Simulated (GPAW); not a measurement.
# Bands by layer and vacuum level of monolayer ZrHCl, part 5 of 6

Wanted: the bands by layer, the work function or ionisation potential, and valence spectra of monolayer ZrHCl.

GPAW 26.7.0; DFT, LDA, PAW datasets of GPAW, plane waves, scalar-relativistic.

So far, work function, upper face (eV): step 3 (relaxing the atoms) 4.03; step 4 (layer-resolved bands, DOS and potential) 4.03.

### 6. Constant-energy maps

System of this step: ZrHCl. The cell holds 6 atoms: 2 Cl, 2 Zr and 2 H. Its edges and angles: a = 3.359 Å, b = 3.359 Å, c = 21.514 Å, α = 90.0°, β = 90.0°, γ = 120.0°. It derives from ZrHCl. How the cell was made: sheets cut from a layered crystal; 1 sheet. Regions: L1, 1 atom (1 Cl); L2, 1 atom (1 Zr); L3, 1 atom (1 H); mid, 1 atom (1 H); rest, 2 atoms (1 Zr and 1 Cl). Vacuum lies along c.

Analysers record intensity over the zone at fixed energy, so the same weights are taken on a square grid of wave vectors.

run.py reads:

```python
import json
import numpy as np
from ase import Atoms
from ase.parallel import paropen
from gpaw import GPAW, PW, FermiDirac, Mixer, MixerDif, setup_paths

atoms = Atoms(['Cl', 'Zr', 'H', 'H', 'Zr', 'Cl'],
              cell=[[3.359189, 0.0, 0.0], [-1.679594, 2.909143, 0.0], [0.0, 0.0, 21.514014]],
              scaled_positions=[[0.666667, 0.333333, 0.645818], [0.333334, 0.666666, 0.567115], [0.666667, 0.333333, 0.52627], [0.333333, 0.666667, 0.47373], [0.666666, 0.333334, 0.432885], [0.333333, 0.666667, 0.354182]],
              pbc=(True, True, True))
params = dict(mode=PW(500),
              xc='LDA',
              kpts={'size': (12, 12, 1), 'gamma': True},
              occupations=FermiDirac(0.05),
              nbands=-8,
              maxiter=200,
              txt='gs.txt',
              mixer=Mixer(0.05, 8, 80))
atoms.calc = calc = GPAW(**params)
atoms.get_potential_energy()
ef = calc.get_fermi_level()
nk, ns = len(calc.get_ibz_k_points()), calc.get_number_of_spins()
out = dict(free=atoms.get_potential_energy(force_consistent=True), ef=ef, nel=calc.get_number_of_electrons(), cell=atoms.cell[:], frac=atoms.get_scaled_positions(wrap=False),
           eig=[[calc.get_eigenvalues(k, s) for k in range(nk)] for s in range(ns)], forces=atoms.get_forces(apply_constraint=False))
out['v'] = calc.get_electrostatic_potential().mean(axis=(0, 1))
kpts = [[0.284128, -0.262027, 0.0], [0.355716, -0.297821, 0.0], [0.427303, -0.333614, 0.0], [0.49889, -0.369408, 0.0], ..., [0.0, 0.0, 0.0]]  # list cut here
bands = calc.fixed_density(kpts=kpts, symmetry='off', txt='bands.txt', convergence={'bands': -2})
out['band_e'] = [[bands.get_eigenvalues(k, s) for k in range(len(kpts))] for s in range(ns)]
bands.write('bands.gpw', mode='all')
with paropen('out.json', 'w') as f:
    json.dump(out, f, default=lambda a: a.tolist())
```

Started as:

```console
> OMP_NUM_THREADS=1 mpirun -n 4 gpaw python run.py > run.log
```

Numbers of over 12 decimals in the logs are rounded to 6 here.

Output:

```text
__  _  _
 | _ |_)|_||  |
 |__||  | ||/\| - 26.7.0

units:  Angstrom and eV
cores:  4
OpenMP: True

Versions:

Paths:

Git-hashes:

OMP_NUM_THREADS: 1

Environment variables:
  GPAW_CPUPY:          False
  GPAW_DEBUG:          False
  GPAW_MPI_BACKEND:    cgpaw
  GPAW_MPI_OPTIONS:    None
  GPAW_NO_C_EXTENSION: False
  GPAW_NO_GPU_MPI:     False
  GPAW_TRACE:          False
  GPAW_USE_GPUS:       False

Input parameters:
  mode=PW(ecut=500.0),
  kpts=MonkhorstPack(size=(12, 12, 1), gamma=True),
  maxiter=200,
  mixer=Pulay(name='pulay', nmaxold=8, beta=0.05, weight=80, sigma=0.015, g_ss=None),
  nbands=-8,
  occupations=Occupations(name='fermi-dirac', width=0.05, fixmagmom=False),
  xc=XC(name='LDA')

Diagonalizing LCAO Hamiltonian
Converting LCAO to pw mode

           Cl

        Zr

        H  H

           Zr

        Cl

Atoms  # Å, Bohr magnetons
|   | symbol |         x |        y |         z |    initial magnetic moments |
|---|--------|-----------|----------|-----------|-----------------------------|
| 0 |     Cl |  1.679596 | 0.969713 | 13.894137 | ( 0.0000,  0.0000,  0.0000) |
| 1 |     Zr |  0.000004 | 1.939427 | 12.200920 | ( 0.0000,  0.0000,  0.0000) |
| 2 |      H |  1.679596 | 0.969713 | 11.322180 | ( 0.0000,  0.0000,  0.0000) |
| 3 |      H | -0.000001 | 1.939430 | 10.191834 | ( 0.0000,  0.0000,  0.0000) |
| 4 |     Zr |  1.679591 | 0.969716 |  9.313094 | ( 0.0000,  0.0000,  0.0000) |
| 5 |     Cl | -0.000001 | 1.939430 |  7.619877 | ( 0.0000,  0.0000,  0.0000) |

Unit cell  # Å
| periodic |         x |        y |         z |   lengths |     angles |
|----------|-----------|----------|-----------|-----------|------------|
|      yes |  3.359189 | 0.000000 |  0.000000 |  3.359189 |  90.000000 |
|      yes | -1.679594 | 2.909143 |  0.000000 |  3.359189 |  90.000000 |
|      yes |  0.000000 | 0.000000 | 21.514014 | 21.514014 | 119.999993 |

Number of symmetries: 2
Symmetry operations  # r_c * U_cc + t_c -> r_c
|   | kind |            matrix            |
|---|------|------------------------------|
| 0 |  E   |  1, 0, 0,  0, 1, 0,  0, 0, 1 |
| 1 |  i   | -1, 0, 0,  0,-1, 0,  0, 0,-1 |

BZ-sampling:
  Number of BZ points: 144
  Number of IBZ points: 74

  Monkhorst-Pack size: [12, 12, 1]
  Monkhorst-Pack shift: [0.041667, 0.041667, 0.0]

K-points  # in reciprocal-cell coordinates
|     |                                coordinates |     weight |
|-----|--------------------------------------------|------------|
|   0 | ( -0.00000000,  -0.00000000,   0.00000000) | 0.00694444 |
|   1 | ( -0.00000000,   0.08333333,   0.00000000) | 0.01388889 |
|   2 | ( -0.00000000,   0.16666667,   0.00000000) | 0.01388889 |
|   3 | ( -0.00000000,   0.25000000,   0.00000000) | 0.01388889 |
|   4 | ( -0.00000000,   0.33333333,   0.00000000) | 0.01388889 |
|   5 | ( -0.00000000,   0.41666667,   0.00000000) | 0.01388889 |
|   6 | ( -0.00000000,   0.50000000,   0.00000000) | 0.00694444 |
|   7 | (  0.08333333,  -0.41666667,   0.00000000) | 0.01388889 |
|   8 | (  0.08333333,  -0.33333333,   0.00000000) | 0.01388889 |
|   9 | (  0.08333333,  -0.25000000,   0.00000000) | 0.01388889 |
| ... |                                            |            |
|  73 | (  0.50000000,   0.50000000,   0.00000000) | 0.00694444 |

Plane wave coefficients: 5388
Cutoff: 500.0 eV

Spin-components: 1 (collinear spins)
Bands:           28
Projectors:      28
Spin-degeneracy: 2
Datatype:        complex128

  Storage: CPU
  Wave functions: 175_274_624 bytes (43_818_656 per core)
  Projectors: 181_534_432 bytes (45_383_608 per core)

Parallelization:
  kpt:    4
  domain: 1
  band:   1

Density:
  Valence electrons: 40.0
  Components: 1
  Grid points: [ 18  18 112]
  Charge: 0.0  # |e|

Potential:
  Grid points: [ 18  18 112]

species:
  Cl:
    name:    Chlorine
    Z:       17.0
    valence: 7
    core:    10
    charge:  0.0  # [|e|]
    file:    Cl.LDA.gz
    compensation charges:
      type: gauss
      rc: 0.25  # [Å]
      lmax: 2
    cutoffs:
      filter: 1.40  # [Å]
      core: 1.49  # [Å]
    projectors
    | kind |    occ | energy [eV] | rcut [Å] |
    |------|--------|-------------|----------|
    |   3s |  2.000 |     -20.688 |    0.794 |
    |   3p |  5.000 |      -8.701 |    0.794 |
    |    s |        |       6.523 |    0.794 |
    |    p |        |      18.511 |    0.794 |
    |    d |        |       0.000 |    0.794 |

    Using partial waves for Cl as LCAO basis

  Zr:
    name:    Zirconium
    Z:       40.0
    valence: 12
    core:    28
    charge:  0.0  # [|e|]
    file:    Zr.LDA.gz
    compensation charges:
      type: gauss
      rc: 0.40  # [Å]
      lmax: 2
    cutoffs:
      filter: 2.39  # [Å]
      core: 1.59  # [Å]
    projectors
    | kind |    occ | energy [eV] | rcut [Å] |
    |------|--------|-------------|----------|
    |   4s |  2.000 |     -54.491 |    1.323 |
    |   5s |  2.000 |      -4.587 |    1.323 |
    |   4p |  6.000 |     -32.510 |    1.334 |
    |   5p |  0.000 |      -1.548 |    1.334 |
    |   4d |  2.000 |      -3.736 |    1.244 |
    |    d |        |      23.475 |    1.244 |

    Using partial waves for Zr as LCAO basis

  H:
    name:    Hydrogen
    Z:       1.0
    valence: 1
    core:    0
    charge:  0.0  # [|e|]
    file:    H.LDA.gz
    compensation charges:
      type: gauss
      rc: 0.15  # [Å]
      lmax: 2
    cutoffs:
      filter: 0.85  # [Å]
      core: 0.53  # [Å]
    projectors
    | kind |    occ | energy [eV] | rcut [Å] |
    |------|--------|-------------|----------|
    |   1s |  1.000 |      -6.353 |    0.476 |
    |    s |        |      20.858 |    0.476 |
    |    p |        |       0.000 |    0.476 |

    Using partial waves for H as LCAO basis

Reference energy: -220635.642574  # eV

eigensolver:
  PPCG
  Converge bands: occupied
  niter=2

density mixing:
  Pulay-Mixer
  Linear mixing parameters: 0.05
  Old densities: 8
  Fourier metric: weight=80, sigma=0.015

occupation numbers:
  Fermi-Dirac:
    width: 0.0500  # eV

poisson solver:
  ecut: 4000.0  # eV

xc functional:
  name: None

Initialization done in: 2.362 s

convergence criteria:
- Maximum [total energy] change in last 3 cyles: 0.0005 eV / valence electron
- Maximum integral of absolute [dens]ity change: 0.0001 electrons / valence electron
- Maximum integral of absolute [eigenst]ate change: 4e-08 eV^2 / valence electron
maximum number of iterations: 200

SCF iterations
|iter     |     time |      energy | eigst |  dens |
|---------|----------|-------------|-------|-------|
|iter:   1|       0s |  -36.417858 | +0.29 |       |
|iter:   2|       5s |  -35.921023 | -1.19 | -1.18 |
|iter:   3|      10s |  -35.036105 | -1.11 | -1.23 |
|iter:   4|      16s |  -34.880010 | -1.95 | -1.40 |
|iter:   5|      21s |  -34.753496 | -1.65 | -1.52 |
|iter:   6|      26s |  -34.745948 | -2.84 | -1.85 |
|iter:   7|      31s |  -34.745966c| -3.10 | -2.08 |
|iter:   8|      36s |  -34.745468c| -3.46 | -2.45 |
|iter:   9|      41s |  -34.745580c| -4.60 | -2.79 |
|iter:  10|      46s |  -34.745427c| -4.78 | -3.11 |
|iter:  11|      52s |  -34.745423c| -5.80 | -3.65 |
|iter:  12|      57s |  -34.745418c| -6.68 | -3.70 |
|iter:  13|      62s |  -34.745420c| -6.55 | -3.96 |
|iter:  14|      67s |  -34.745420c| -7.71c| -4.44c|

Converged in 14 steps
SCF loop duration: 72.000 s (5.143 s/step)
Energy contributions relative to reference atoms: (reference = -220635.642574)

Energy contributions:
  Kinetic:          19.354398
  Coulomb:         -21.960779
  Zero:              0.669037
  External:          0.000000
  Xc:              -32.800480
  Entropy:          -0.015194
  Spinorbit:         0.000000
  ----------------------------
  Free energy:     -34.753017
  Extrapolated:    -34.745420

dipole moment: (0.000002, 0.000004, 0.000030)  # |e|*Ang

Fermi level: 1.110
Eigenvalues  # (at kpt = [-0.000, -0.000, 0.000])
| band index |      eig [eV] | occ [0-2] |
|------------|---------------|-----------|
|          0 |       -48.342 |     2.000 |
|        ... |               |           |
|         11 |        -6.264 |     2.000 |
|         12 |        -4.388 |     2.000 |
|         13 |        -3.516 |     2.000 |
|         14 |        -3.516 |     2.000 |
|         15 |        -3.489 |     2.000 |
|         16 |        -3.489 |     2.000 |
|         17 |        -2.928 |     2.000 |
|         18 |         0.217 |     2.000 |
|         19 |         1.216 |     0.213 |
|         20 |         1.216 |     0.213 |
|         21 |         1.605 |     0.000 |
|         22 |         1.605 |     0.000 |
|         23 |         3.258 |     0.000 |
|         24 |         3.258 |     0.000 |
|         25 |         3.407 |     0.000 |
|         26 |         3.407 |     0.000 |
|         27 |         3.856 |     0.000 |

No gap
No difference between direct/indirect transitions

Forces  # eV/Ang
|        x |        y |        z |
|----------|----------|----------|
|  0.00001 | -0.00000 | -0.00571 |  # Cl   0
| -0.00001 |  0.00001 | -0.00862 |  # Zr   1
| -0.00000 |  0.00000 | -0.01902 |  # H    2
|  0.00000 | -0.00000 |  0.01902 |  # H    3
|  0.00001 | -0.00001 |  0.00862 |  # Zr   4
| -0.00001 |  0.00000 |  0.00571 |  # Cl   5

Force computation time: 0.427  # s

timing:  # [seconds]
  Total:  200.674  # ━━━━━━━━━━━━━━━━━━━━━━━━━━━━━━━━━━━━━━━━━━━━━━━━━━━━━━━━
  Init:     1.938  # ╸
  SCF:     72.000  # ━━━━━━━━━━━━━━━━━━━━
  Forces:   0.427  #

Max RSS: 440.594  # MiB
```

The job ended after 3.4 min (4 MPI ranks of Arm Neoverse V1, shared host; 13 min of CPU time).

This step gave:

| Property | Result |
| --- | --- |
| free energy | -34.75 eV |

A(k, E = +0.00 eV), top over kx and ky. Zero: Fermi level; centre [0, 0, 0]; axes [1, 0, 0], [0, 1, 0].

Ten even steps from '0' (0.02 eV⁻¹) to '9' (1.53 eV⁻¹):
```
000000100000001000000
100026810000018620001
810091210000012190018
000019900000009910000
000000000000000000000
000000000000000000000
000000003000300000000
000000008606800000000
000000004818400000000
982000011484110000289
219001858969858100912
982000011484110000289
000000004818400000000
000000008606800000000
000000003000300000000
000000000000000000000
000000000000000000000
000019900000009910000
810091210000012190018
100026810000018620001
000000100000001000000
```
Columns: kx (Å⁻¹) from -1.34 to 1.34; rows upwards: ky (Å⁻¹) from -1.34 to 1.34.

A(k, E = -0.50 eV), top over kx and ky. Zero: Fermi level; centre [0, 0, 0]; axes [1, 0, 0], [0, 1, 0].

Ten even steps from '_' (0.03 eV⁻¹) to '@' (1.50 eV⁻¹):
```
______::##..__--..______..--__..##::______
____..++________==______==________++..____
..__==..________**______**________..==__..
____..##________==______==________##..____
______..@@....++..______..++....@@..______
__________..----__________----..__________
__________________________________________
==::____________..........____________::==
__..%%..________::==--==::________..%%..__
______**..____..@@______@@..____..**______
______..==__..--::______::--..__==..______
______**..____..@@______@@..____..**______
__..%%..________::==--==::________..%%..__
==::____________..........____________::==
__________________________________________
__________..----__________----..__________
______..@@....++..______..++....@@..______
____..##________==______==________##..____
..__==..________**______**________..==__..
____..++________==______==________++..____
______::##..__--..______..--__..##::______
```
Columns: kx (Å⁻¹) from -1.34 to 1.34; rows upwards: ky (Å⁻¹) from -1.34 to 1.34.

Levels are drawn here with a half width of 0.08 eV, so heights of A(k,E) don't compare between steps with other widths.

In the map at +0.00 eV the intensity peaks 1.07 Å⁻¹ from the map's centre (the map runs past the first zone), and 16 % of the points pass 30 % of that peak; the grid step of 0.13 Å⁻¹ is coarse against sharp contours.

(Continued in part 6 of 6.)

[Logs are printed without paths, hosts, clocks, repeated set-up lines and the standing remarks that a program may print on its own settings, such as how far it seeks lower states.]

[Hosts, paths, dates, database ids (printed as entryN), source tags and the programs' standing remarks are cut or masked in the printed files.]

[Maps of the electrostatic potential energy from the unnamed code leave out the sawtooth potential of an applied field or a dipole correction, so their vacuum need not be flat; work functions include it.]
